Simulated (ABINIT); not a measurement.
# KMgF3 (Pm-3m): G0W0 in ABINIT against the bands in the self-energy, part 2 of 2

Wanted: the cheapest bands in the self-energy that holds the gap of KMgF3 (Pm-3m).

ABINIT 10.8.3; PBE and many-body steps on it, plane waves. Known limits of the many-body steps: not at the basis limit; coarse k mesh.

So far. Step 2 (Screening, 2×2×2 mesh, 122 bands, screening to 176.9 eV): Local fields lower ε∞ by 7 %. On a Γ-centred mesh this coarse the value itself is usually too large, while a short band sum pulls it down.

## 5. 46 bands

Level of this step: G0W0 on PBE, plane waves, norm-conserving pseudopotentials (ABINIT).

The self-energy is evaluated for the states that the input lists, and the levels follow from it, in one-shot runs by the linearised quasiparticle equation.

File run.abi:

```
acell 3*1.0 Angstrom
rprim 
  3.985900000000 0.000000000000 0.000000000000
  0.000000000000 3.985900000000 0.000000000000
  0.000000000000 0.000000000000 3.985900000000
ntypat 3
znucl 19 12 9
natom 5
typat 1 2 3 3 3
xred 
  0.500000000000 0.500000000000 0.500000000000
  0.000000000000 0.000000000000 0.000000000000
  0.500000000000 0.000000000000 0.000000000000
  0.000000000000 0.500000000000 0.000000000000
  0.000000000000 0.000000000000 0.500000000000
pp_dirpath "pseudos"
pseudos "K.upf, Mg.upf, F.upf"
ecut 38
ngkpt 2 2 2
nshiftk 1
shiftk 0 0 0
kptopt 1
chksymbreak 0
istwfk *1
occopt 1
irdwfk 1
optdriver 4
nband 46
gwcalctyp 0
ecutsigx 38
symsigma 1
nkptgw 2
kptgw 
  0.5000000000 0.5000000000 0.5000000000
  0.0000000000 0.0000000000 0.0000000000
bdgw 
  18 23
  18 23
ecuteps 6.5
irdscr 1
ppmodel 1
indata_prefix "in"
outdata_prefix "out"
tmpdata_prefix "tmp"
```

Launch:

```bash
> OMP_NUM_THREADS=1 mpirun -n 4 abinit run.abi > log
```

The program printed:

```text
.Version 10.8.3 of ABINIT. v10.8.2 released Aug 2026.

 Symmetries : space group Pm -3 m (#221); Bravais cP (primitive cubic)
[... echo of the input left out ...]
== DATASET  1 ==================================================================
-   mpi_nproc: 4, omp_nthreads: 1 (-1 if OMP is not activated)

--- !DatasetInfo
iteration_state: {dtset: 1, }
dimensions: {natom: 5, nkpt: 4, mband: 46, nsppol: 1, nspinor: 1, nspden: 1, mpw: 4801, }
cutoff_energies: {ecut:  38.0, pawecutdg:  -1.0, }
[...]
Band     E0 <VxcDFT>   SigX SigC(E0)      Z dSigC/dE  Sig(E)    E-E0       E
[...]
22  10.942 -10.106  -4.678  -2.428   0.906  -0.103  -7.388   2.719  13.660
       23  10.942 -10.106  -4.678  -2.428   0.906  -0.103  -7.388   2.719  13.660

== END DATASET(S) ==============================================================
================================================================================

 -outvars: echo values of variables after computation  --------
           etotal      0.0000000000E+00
            nband          46
             nkpt           4
          spgroup         221
 [... the other variables as echoed above ...]

 Calculation completed.
```

The job ended after 6.8 s (4 MPI ranks of Arm Neoverse V1, shared host; peak memory 0.71 GiB; 27 s of CPU time).

This step gave:

* G0W0 gap on the points computed: 10.81 eV
* starting gap on the mesh: 7.353 eV
* k of the valence top: 0.5, 0.5, 0.5
* k of the conduction bottom: 0, 0, 0
* least direct G0W0 gap on the computed points: 11.17 eV

The gap on the mesh goes from 7.35 eV to 10.81 eV, a correction of +3.45 eV.

## 6. 80 bands

Changes to run.abi since step 5:

```diff
@@ -27,3 +27,3 @@
 optdriver 4
-nband 46
+nband 80
 gwcalctyp 0
```

The program printed:

```text
.Version 10.8.3 of ABINIT. v10.8.2 released Aug 2026.

 Symmetries : space group Pm -3 m (#221); Bravais cP (primitive cubic)
[... echo of the input left out ...]
== DATASET  1 ==================================================================
-   mpi_nproc: 4, omp_nthreads: 1 (-1 if OMP is not activated)

--- !DatasetInfo
iteration_state: {dtset: 1, }
dimensions: {natom: 5, nkpt: 4, mband: 80, nsppol: 1, nspinor: 1, nspden: 1, mpw: 4801, }
cutoff_energies: {ecut:  38.0, pawecutdg:  -1.0, }
[...]
Band     E0 <VxcDFT>   SigX SigC(E0)      Z dSigC/dE  Sig(E)    E-E0       E
[...]
22  10.942 -10.106  -4.678  -2.819   0.901  -0.109  -7.755   2.352  13.293
       23  10.942 -10.106  -4.678  -2.819   0.901  -0.109  -7.755   2.352  13.293

== END DATASET(S) ==============================================================
================================================================================

 -outvars: echo values of variables after computation  --------
           etotal      0.0000000000E+00
            nband          80
             nkpt           4
          spgroup         221
 [... the other variables as echoed above ...]

 Calculation completed.
```

Elapsed: 8.9 s, on 4 MPI ranks; peak memory 0.72 GiB.

Numbers from this step:

```yaml
g0w0_gap_on_the_points_computed: 10.87 eV
starting_gap_on_the_mesh: 7.353 eV
k_of_the_valence_top: 0.5, 0.5, 0.5
k_of_the_conduction_bottom: 0, 0, 0
least_direct_g0w0_gap_on_the_computed_points: 11.23 eV
```

Against the run before, the gap moves by +0.059 eV.

## 7. 122 bands

Changes to run.abi since step 6:

```diff
@@ -27,3 +27,3 @@
 optdriver 4
-nband 80
+nband 122
 gwcalctyp 0
```

The program printed:

```text
.Version 10.8.3 of ABINIT. v10.8.2 released Aug 2026.

 Symmetries : space group Pm -3 m (#221); Bravais cP (primitive cubic)
[... echo of the input left out ...]
== DATASET  1 ==================================================================
-   mpi_nproc: 4, omp_nthreads: 1 (-1 if OMP is not activated)

--- !DatasetInfo
iteration_state: {dtset: 1, }
dimensions: {natom: 5, nkpt: 4, mband: 122, nsppol: 1, nspinor: 1, nspden: 1, mpw: 4801, }
cutoff_energies: {ecut:  38.0, pawecutdg:  -1.0, }
[...]
Band     E0 <VxcDFT>   SigX SigC(E0)      Z dSigC/dE  Sig(E)    E-E0       E
[...]
22  10.942 -10.106  -4.678  -2.971   0.900  -0.111  -7.894   2.212  13.154
       23  10.942 -10.106  -4.678  -2.971   0.900  -0.111  -7.894   2.212  13.154

== END DATASET(S) ==============================================================
================================================================================

 -outvars: echo values of variables after computation  --------
           etotal      0.0000000000E+00
            nband         122
             nkpt           4
          spgroup         221
 [... the other variables as echoed above ...]

 Calculation completed.
```

Elapsed: 12 s, on 4 MPI ranks; peak memory 0.75 GiB.

This step gave:

| Property | Result |
| --- | --- |
| G0W0 gap on the points computed | 10.94 eV |
| starting gap on the mesh | 7.353 eV |
| k of the valence top | 0.5, 0.5, 0.5 |
| k of the conduction bottom | 0, 0, 0 |
| least direct G0W0 gap on the computed points | 11.31 eV |

Against the run before, the gap moves by +0.077 eV.

## 8. Side by side

Times are wall times on 4 MPI ranks of Arm Neoverse V1, shared host, good to a factor of about two. A run's time includes the screening step that it read.

| run | mesh | bands | screening cutoff (eV) | DFT gap (eV) | gap on the mesh (eV) | direct (eV) | ε∞ used | time |
| --- | --- | --- | --- | --- | --- | --- | --- | --- |
| 28 bands | 2×2×2 | 28 | 176.9 | 7.353 | 11.216 | 11.519 | 2.03 | 20 s |
| 29 bands | 2×2×2 | 29 | 176.9 | 7.353 | 11.130 | 11.436 | 2.03 | 20 s |
| 46 bands | 2×2×2 | 46 | 176.9 | 7.353 | 10.806 | 11.174 | 2.03 | 21 s |
| 80 bands | 2×2×2 | 80 | 176.9 | 7.353 | 10.865 | 11.228 | 2.03 | 23 s |
| 122 bands | 2×2×2 | 122 | 176.9 | 7.353 | 10.942 | 11.310 | 2.03 | 26 s |

## 9. Outcome

| Item | Value |
| --- | --- |
| 28 bands | 11.216 eV |
| 29 bands | 11.130 eV |
| 46 bands | 10.806 eV |
| 80 bands | 10.865 eV |
| 122 bands | 10.942 eV |
| known limits | not at the basis limit; coarse k mesh |

What this shows: The setting moved: bands in the self-energy. From 28 bands to 122 bands the gap moves by −0.27 eV, not steadily: it passes through 10.81 eV. The last step still moves it by +0.077 eV. Bands and screening cutoff are coupled, so a series along one setting does not show full convergence. Bands and cutoff are finite, so the gap is not at the basis limit. The miss can reach some tenths of an eV and take either sign; the mesh is an error of its own. In the G0W0 runs levels were corrected at 2 k points alone, so a gap called «on the mesh» is the least over those, and an edge elsewhere would be missed. The 2×2×2 mesh is coarse for this cell, which bears on the long-range parts of exchange and screening. This is the ideal cubic cell; many perovskites, halides above all, are cubic only on average, and local tilts or off-centring can widen the gap.

[Paths, hosts, dates, memory and timing lines, banners, echoed tables and standing remarks are left out of the program output.]

[Logs are printed without paths, hosts, clocks, repeated set-up lines and the standing remarks that a program may print on its own settings, such as how far it seeks lower states.]

[Runs of the session that timed out or met a known fault of the program may be left out.]

[Hosts, paths, dates, database ids (printed as entryN), source tags and the programs' standing remarks are cut or masked in the printed files.]

[G0W0 gaps are taken among the corrected bands and points alone; a level outside them can change the order at an edge.]

[Where the unnamed code stands beside ABINIT at settings called matched, ABINIT's density can come from a denser mesh and the files from another edition; pairs whose starting gaps differed by over 0.03 eV were left out, so agreement reads better than it is.]
